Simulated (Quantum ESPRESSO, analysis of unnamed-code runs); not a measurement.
# Al2HgS4 (Fd-3m), nudged elastic band: V_S hop (3.2 Å) (q = +2) (Quantum ESPRESSO), part 3 of 3

How high is the barrier when S changes place in Al2HgS4 (Fd-3m)? The case: V_S hop (3.2 Å), charge +2, in a cell of 56 host atoms with 1 S taken out.

Quantum ESPRESSO 7.5; Quantum ESPRESSO plane-wave DFT, PBEsol, GBRV 1.5 PBEsol potentials; nudged elastic band between two relaxed defect structures at fixed charge in a uniform background.

So far: Starting point; Relaxation of the start point, charge +2; Relaxation of the end point, charge +2.

## (4) Nudged elastic band, charge +2

3 movable images are laid between the ends by interpolation. Each image feels the true force across the path and a spring force along it. The highest image is set to climb to the top of the path.

This step: Quantum ESPRESSO plane-wave DFT, PBEsol, GBRV 1.5 PBEsol potentials; nudged elastic band between two relaxed defect structures at fixed charge in a uniform background.

File neb.in:

```
BEGIN
BEGIN_PATH_INPUT
&PATH
  restart_mode = 'from_scratch'
  string_method = 'neb'
  nstep_path = 45
  ds = 1.5
  opt_scheme = 'broyden'
  num_of_images = 5
  k_max = 0.3
  k_min = 0.2
  CI_scheme = 'auto'
  path_thr = 0.05
/
END_PATH_INPUT
BEGIN_ENGINE_INPUT
&CONTROL
  prefix = 'pwscf'
  outdir = './tmp'
  pseudo_dir = './pseudo'
  disk_io = 'low'
/
&SYSTEM
  ibrav = 0
  nat = 55
  ntyp = 3
  ecutwfc = 40
  ecutrho = 324
  nbnd = 168
  occupations = 'fixed'
  tot_charge = 2
  nosym = .true.
/
&ELECTRONS
  conv_thr = 6d-08
  electron_maxstep = 100
  mixing_beta = 0.5
/
ATOMIC_SPECIES
Al    26.9815 al_pbesol_v1.uspp.F.UPF
Hg   200.5920 hg_pbesol_v1.uspp.F.UPF
S     32.0600 s_pbesol_v1.4.uspp.F.UPF
CELL_PARAMETERS angstrom
  10.2731096174    0.0000000000    0.0000000000
   0.0000000000   10.2731096174    0.0000000000
   0.0000000000    0.0000000000   10.2731096174
BEGIN_POSITIONS
FIRST_IMAGE
ATOMIC_POSITIONS crystal
Al     0.1254695749    0.3725278256    0.3745697295
Al     0.1240693686    0.8745654980    0.8759584527
Al     0.6255661793    0.3724960330    0.8745316828
Al     0.6242711606    0.9078841064    0.3757288789
Al     0.3726024175    0.1255860645    0.3744965138
Al     0.3725605836    0.6255671542    0.8745004034
Al     0.8745601581    0.1240156814    0.8759890635
Al     0.9078680728    0.6242450937    0.3756830384
Al     0.3731596551    0.3732927236    0.1187846225
Al     0.3732568714    0.8812148254    0.6267492569
Al     0.8812004902    0.3732314982    0.6267731770
Al     0.8708059168    0.8707243152    0.1291949466
Al     0.1240912796    0.1240262510    0.1255168743
Al     0.1254670324    0.6255636217    0.6274686443
Al     0.6255220684    0.1254703901    0.6274702628
Al     0.6243069819    0.6242916870    0.0921151342
Hg     0.2470757598    0.2470790367    0.7529530365
Hg     0.2584071534    0.7596765498    0.2403774888
Hg     0.7596564427    0.2583185937    0.2402755823
Hg     0.7596874247    0.7596921070    0.7416844963
Hg    -0.0022845875   -0.0022234444    0.4997997985
Hg    -0.0020282030    0.5000715558    0.0020780137
Hg     0.5000903846   -0.0021833763    0.0021666166
Hg     0.4650578558    0.4650223644    0.5350505664
S      0.3901154497    0.1134856688    0.6098881888
S      0.3933454501    0.6093646098    0.1090488509
S      0.8884137709    0.1059431663    0.1116115198
S      0.8909447146    0.6093741879    0.6066908788
S      0.1134224590    0.3901634388    0.6099650674
S      0.1059608953    0.8883859004    0.1116046124
S      0.6094396964    0.3933112955    0.1091270830
S      0.6094047265    0.8909562424    0.6066201322
S      0.1092162756    0.1091969031    0.8908182807
S      0.1289507370    0.6114795568    0.3885684425
S      0.6114999703    0.1289694772    0.3885509874
S      0.6114512663    0.6114164308    0.8710126871
S      0.3901685773    0.3901515117    0.8865702096
S      0.3932779282    0.8910411147    0.3905851212
S      0.8909856168    0.3932571426    0.3906012497
S      0.8883676571    0.8883630855    0.8941210544
S      0.3596302116    0.1387944029    0.1397365460
S      0.3588292045    0.6439037587    0.6411169726
S      0.8603110050    0.1387141190    0.6405286882
S      0.8512136618    0.6331148236    0.1487689572
S      0.1387729925    0.3595786164    0.1397840578
S      0.1387241569    0.8602431671    0.6404539600
S      0.6438763430    0.3587959066    0.6412223937
S      0.6332303789    0.8512111299    0.1487663086
S      0.1368948200    0.1368421305    0.3608767923
S      0.1369466958    0.6391973746    0.8631598566
S      0.6391706208    0.1368498694    0.8631429045
S      0.3588083586    0.3588398027    0.3561968305
S      0.3595631420    0.8603035892    0.8612314571
S      0.8602785350    0.3595189474    0.8613231150
S      0.8512232636    0.8511354625    0.3667747817
INTERMEDIATE_IMAGE
ATOMIC_POSITIONS crystal
Al     0.1249486455    0.3733970068    0.3743543432
Al     0.1245052895    0.8744044174    0.8752103270
[... 53 atom lines left out ...]
INTERMEDIATE_IMAGE
ATOMIC_POSITIONS crystal
Al     0.1244277160    0.3742661880    0.3741389568
Al     0.1249412104    0.8742433367    0.8744622013
[... 53 atom lines left out ...]
INTERMEDIATE_IMAGE
ATOMIC_POSITIONS crystal
Al     0.1239067865    0.3751353692    0.3739235705
Al     0.1253771313    0.8740822560    0.8737140755
[... 53 atom lines left out ...]
LAST_IMAGE
ATOMIC_POSITIONS crystal
Al     0.1233858570    0.3760045505    0.3737081841
Al     0.1258130522    0.8739211753    0.8729659498
[... 1 atom line left out ...]
Al     0.6234284342    0.8751191998    0.4086755641
[... 3 atom lines left out ...]
Al     0.8700431870    0.6285483122    0.3714906226
[... 3 atom lines left out ...]
Al     0.9073707692    0.8754153499    0.1245824214
[... 3 atom lines left out ...]
Al     0.6234534212    0.5913424244    0.1249038698
[... 1 atom line left out ...]
Hg     0.2584798038    0.7403876244    0.2596508125
[... 4 atom lines left out ...]
Hg     0.4650592501    0.0352802754   -0.0352649440
[... 2 atom lines left out ...]
S      0.3925820936    0.6085460907    0.1096281058
[... 5 atom lines left out ...]
S      0.6111208379    0.8883572784    0.6296632402
[... 5 atom lines left out ...]
S      0.3926191890    0.8903832016    0.3914815259
[... 5 atom lines left out ...]
S      0.8501167483    0.6487190398    0.1340211500
[... 3 atom lines left out ...]
S      0.6324965707    0.6481783861    0.3518131192
[... 6 atom lines left out ...]
S      0.8501100789    0.8659759418    0.3513053393
END_POSITIONS
K_POINTS gamma
END_ENGINE_INPUT
END
```

The run is started by

```sh
$ OMP_NUM_THREADS=1 mpirun -n 4 neb.x -ni 2 -inp neb.in > neb.out
```

The log of the run:

```text
[shortened: banners, details of potentials and solvers, and blank lines are left out]
[banner, memory and clock lines left out]
     path-images division:  nimage    =       2
     initial path length           =  6.2786 bohr
     initial inter-image distance  =  1.5697 bohr
     string_method                 =    neb
     restart_mode                  =    from_scratch
     opt_scheme                    =    broyden
     num_of_images                 =    5
     nstep_path                    =    45
     CI_scheme                     =    auto
     first_last_opt                =    F
     use_freezing                  =    F
     ds                            =    1.5000 a.u.
     k_max                         =    0.3000 a.u.
     k_min                         =    0.2000 a.u.
     path_thr                      =    0.0500 eV / A
     ------------------------------ iteration   1 ------------------------------
     activation energy (->) =   2.142790 eV
     activation energy (<-) =   2.142426 eV
     image        energy (eV)        error (eV/A)        frozen
         1     -23340.2538388            0.024183            T
         2     -23339.0115556            1.569089            F
         3     -23338.1110488            1.821014            F
         4     -23339.0159622            1.571480            F
         5     -23340.2534745            0.026124            T
     climbing image =  3
     path length          =  6.279 bohr
     inter-image distance =  1.570 bohr
     ------------------------------ iteration   2 ------------------------------
     activation energy (->) =   1.785301 eV
     activation energy (<-) =   1.784937 eV
     image        energy (eV)        error (eV/A)        frozen
         1     -23340.2538388            0.024183            T
         2     -23339.1125991            0.947963            F
         3     -23338.4685379            0.764959            F
         4     -23339.1184554            0.956558            F
         5     -23340.2534745            0.026124            T
     climbing image =  3
     path length          =  6.297 bohr
[...]
------------------------------ iteration   3 ------------------------------
     activation energy (->) =   1.588423 eV
     activation energy (<-) =   1.588059 eV
     image        energy (eV)        error (eV/A)        frozen
         1     -23340.2538388            0.024183            T
         2     -23339.2093723            0.318667            F
         3     -23338.6654156            0.347044            F
         4     -23339.2152633            0.311039            F
         5     -23340.2534745            0.026124            T
     climbing image =  3
     path length          =  6.379 bohr
[...]
------------------------------ iteration   4 ------------------------------
     activation energy (->) =   1.545287 eV
     activation energy (<-) =   1.544923 eV
     image        energy (eV)        error (eV/A)        frozen
         1     -23340.2538388            0.024183            T
         2     -23339.2517983            0.232700            F
         3     -23338.7085519            0.263886            F
         4     -23339.2575744            0.226556            F
         5     -23340.2534745            0.026124            T
     climbing image =  3
     path length          =  6.414 bohr
[...]
------------------------------ iteration   5 ------------------------------
     activation energy (->) =   1.472982 eV
     activation energy (<-) =   1.472618 eV
     image        energy (eV)        error (eV/A)        frozen
         1     -23340.2538388            0.024183            T
         2     -23339.3315315            0.156699            F
         3     -23338.7808567            0.165111            F
         4     -23339.3369499            0.156958            F
         5     -23340.2534745            0.026124            T
     climbing image =  3
     path length          =  6.535 bohr
[...]
------------------------------ iteration   6 ------------------------------
     activation energy (->) =   1.449004 eV
     activation energy (<-) =   1.448639 eV
     image        energy (eV)        error (eV/A)        frozen
         1     -23340.2538388            0.024183            T
         2     -23339.3576844            0.117437            F
         3     -23338.8048351            0.156308            F
         4     -23339.3626890            0.121676            F
         5     -23340.2534745            0.026124            T
     climbing image =  3
     path length          =  6.599 bohr
[...]
------------------------------ iteration   7 ------------------------------
     activation energy (->) =   1.424215 eV
     activation energy (<-) =   1.423851 eV
     image        energy (eV)        error (eV/A)        frozen
         1     -23340.2538388            0.024183            T
         2     -23339.3831072            0.113099            F
         3     -23338.8296235            0.153744            F
         4     -23339.3873769            0.111096            F
         5     -23340.2534745            0.026124            T
     climbing image =  3
     path length          =  6.681 bohr
[...]
------------------------------ iteration   8 ------------------------------
     activation energy (->) =   1.403723 eV
     activation energy (<-) =   1.403358 eV
     image        energy (eV)        error (eV/A)        frozen
         1     -23340.2538388            0.024183            T
         2     -23339.4043778            0.120363            F
         3     -23338.8501162            0.155839            F
         4     -23339.4075011            0.120839            F
         5     -23340.2534745            0.026124            T
     climbing image =  3
     path length          =  6.777 bohr
[...]
------------------------------ iteration   9 ------------------------------
     activation energy (->) =   1.394495 eV
     activation energy (<-) =   1.394131 eV
     image        energy (eV)        error (eV/A)        frozen
         1     -23340.2538388            0.024183            T
         2     -23339.4143871            0.117263            F
         3     -23338.8593438            0.149316            F
         4     -23339.4168550            0.118062            F
         5     -23340.2534745            0.026124            T
     climbing image =  3
     path length          =  6.815 bohr
[...]
------------------------------ iteration  10 ------------------------------
     activation energy (->) =   1.377029 eV
[...]
activation energy (<-) =   1.340190 eV
     image        energy (eV)        error (eV/A)        frozen
         1     -23340.2538388            0.024183            T
         2     -23339.4706169            0.059311            F
         3     -23338.9132848            0.130135            F
         4     -23339.4683287            0.062674            F
         5     -23340.2534745            0.026124            T
     climbing image =  3
     path length          =  7.162 bohr
[...]
------------------------------ iteration  17 ------------------------------
     activation energy (->) =   1.337041 eV
     activation energy (<-) =   1.336676 eV
     image        energy (eV)        error (eV/A)        frozen
         1     -23340.2538388            0.024183            T
         2     -23339.4720646            0.067578            F
         3     -23338.9167982            0.138915            F
         4     -23339.4695901            0.069797            F
         5     -23340.2534745            0.026124            T
     climbing image =  3
     path length          =  7.187 bohr
[...]
------------------------------ iteration  18 ------------------------------
     activation energy (->) =   1.330895 eV
     activation energy (<-) =   1.330531 eV
     image        energy (eV)        error (eV/A)        frozen
         1     -23340.2538388            0.024183            T
         2     -23339.4735882            0.079711            F
         3     -23338.9229433            0.154714            F
         4     -23339.4708102            0.083302            F
         5     -23340.2534745            0.026124            T
     climbing image =  3
     path length          =  7.232 bohr
[...]
------------------------------ iteration  19 ------------------------------
     activation energy (->) =   1.328289 eV
     activation energy (<-) =   1.327925 eV
     image        energy (eV)        error (eV/A)        frozen
         1     -23340.2538388            0.024183            T
         2     -23339.4738273            0.080986            F
         3     -23338.9255497            0.161326            F
         4     -23339.4709799            0.086951            F
         5     -23340.2534745            0.026124            T
     climbing image =  3
     path length          =  7.245 bohr
[...]
------------------------------ iteration  20 ------------------------------
     activation energy (->) =   1.322566 eV
     activation energy (<-) =   1.322201 eV
     image        energy (eV)        error (eV/A)        frozen
         1     -23340.2538388            0.024183            T
         2     -23339.4735911            0.089641            F
         3     -23338.9312731            0.170695            F
         4     -23339.4706085            0.093098            F
         5     -23340.2534745            0.026124            T
     climbing image =  3
     path length          =  7.272 bohr
[...]
------------------------------ iteration  21 ------------------------------
     activation energy (->) =   1.310685 eV
     activation energy (<-) =   1.310321 eV
     image        energy (eV)        error (eV/A)        frozen
         1     -23340.2538388            0.024183            T
         2     -23339.4712916            0.099869            F
         3     -23338.9431540            0.175368            F
         4     -23339.4680727            0.102693            F
         5     -23340.2534745            0.026124            T
     climbing image =  3
     path length          =  7.333 bohr
[...]
------------------------------ iteration  22 ------------------------------
     activation energy (->) =   1.301391 eV
     activation energy (<-) =   1.301026 eV
     image        energy (eV)        error (eV/A)        frozen
         1     -23340.2538388            0.024183            T
         2     -23339.4681560            0.105962            F
         3     -23338.9524480            0.159536            F
         4     -23339.4647997            0.105536            F
         5     -23340.2534745            0.026124            T
     climbing image =  3
     path length          =  7.388 bohr
[...]
------------------------------ iteration  23 ------------------------------
     activation energy (->) =   1.287104 eV
     activation energy (<-) =   1.286740 eV
     image        energy (eV)        error (eV/A)        frozen
         1     -23340.2538388            0.024183            T
         2     -23339.4582518            0.108887            F
         3     -23338.9667346            0.051501            F
         4     -23339.4546968            0.105471            F
         5     -23340.2534745            0.026124            T
     climbing image =  3
     path length          =  7.531 bohr
[...]
------------------------------ iteration  24 ------------------------------
     activation energy (->) =   1.285271 eV
     activation energy (<-) =   1.284907 eV
     image        energy (eV)        error (eV/A)        frozen
         1     -23340.2538388            0.024183            T
         2     -23339.4568680            0.102546            F
         3     -23338.9685680            0.050116            F
         4     -23339.4533922            0.099629            F
         5     -23340.2534745            0.026124            T
     climbing image =  3
     path length          =  7.550 bohr
[...]
------------------------------ iteration  25 ------------------------------
     activation energy (->) =   1.283331 eV
     activation energy (<-) =   1.282967 eV
     image        energy (eV)        error (eV/A)        frozen
         1     -23340.2538388            0.024183            T
         2     -23339.4564019            0.093890            F
         3     -23338.9705077            0.046219            F
         4     -23339.4529683            0.094433            F
         5     -23340.2534745            0.026124            T
     climbing image =  3
     path length          =  7.559 bohr
[...]
------------------------------ iteration  26 ------------------------------
     activation energy (->) =   1.279400 eV
     activation energy (<-) =   1.279035 eV
     image        energy (eV)        error (eV/A)        frozen
         1     -23340.2538388            0.024183            T
         2     -23339.4556028            0.072945            F
         3     -23338.9744391            0.035407            F
         4     -23339.4520838            0.073466            F
         5     -23340.2534745            0.026124            T
     climbing image =  3
     path length          =  7.581 bohr
[...]
------------------------------ iteration  27 ------------------------------
     activation energy (->) =   1.277178 eV
     activation energy (<-) =   1.276814 eV
     image        energy (eV)        error (eV/A)        frozen
         1     -23340.2538388            0.024183            T
         2     -23339.4549959            0.055935            F
         3     -23338.9766605            0.027630            F
         4     -23339.4513156            0.055392            F
         5     -23340.2534745            0.026124            T
     climbing image =  3
     path length          =  7.599 bohr
[...]
------------------------------ iteration  28 ------------------------------
     activation energy (->) =   1.276259 eV
     activation energy (<-) =   1.275895 eV
     image        energy (eV)        error (eV/A)        frozen
         1     -23340.2538388            0.024183            T
         2     -23339.4527380            0.048008            F
         3     -23338.9775797            0.026878            F
         4     -23339.4487712            0.047774            F
         5     -23340.2534745            0.026124            T
     climbing image =  3
     path length          =  7.642 bohr
     inter-image distance =  1.910 bohr
     neb: convergence achieved in  28 iterations
```

Images along the path:

```
image  path (Å)  energy (eV)     S48: x, y, z (Å)
    0     0.000       0.0000  6.505, 8.745, 1.528
    1     1.111       0.8011  6.114, 8.277, 1.996
    2     2.027       1.2763  5.871, 7.703, 2.570
    3     2.939       0.8051  6.111, 7.132, 3.142
    4     4.044       0.0004  6.498, 6.659, 3.614
```

This step gave:

```yaml
barrier_forward: 1.276 eV
barrier_backward: 1.276 eV
end_less_start: 3.64e-4 eV
hop_length: 2.950 Å
```

The band met its tolerance of 0.05 eV/Å after 28 iterations, with image 2 on top (the start counts as 0). S48, which moves farthest between the ends, has 3 Al at 2.40 to 2.46 Å and 1 Hg at 2.53 Å nearest at the start and 2 Al at 2.20 Å at the top.

## (5) Summary of results

* barrier forward: 1.28 eV
* barrier backward: 1.28 eV
* end less start: 0.00 eV
* hop length: 2.95 Å
* band iterations, as the log counts them: 28

What this shows: The top of the band lies 1.28 eV above the start and 1.28 eV above the end, which are alike in energy and neighbours. With an assumed prefactor of 1e13 per second it gives one hop a second along this one path at about 490 K; whether such hops link up through the crystal wasn't checked. At the top S48 stands 2.20 Å from its nearest Al, 0.20 Å closer than at the start. The order of the top as a saddle was not checked for all atoms, so a bent path could be lower. No image-charge correction is applied; it largely cancels along a path if the charge stays localised alike. Limits: sampling at the zone centre alone can move energies of charged and open-shell states by tenths of an eV or more in cells of this size; spin–orbit coupling, which can matter with heavy atoms, is left out.

[Logs are printed without paths, hosts, clocks, repeated set-up lines and the standing remarks that a program may print on its own settings, such as how far it seeks lower states.]

[Hosts, paths, dates, database ids (printed as entryN), source tags and the programs' standing remarks are cut or masked in the printed files.]
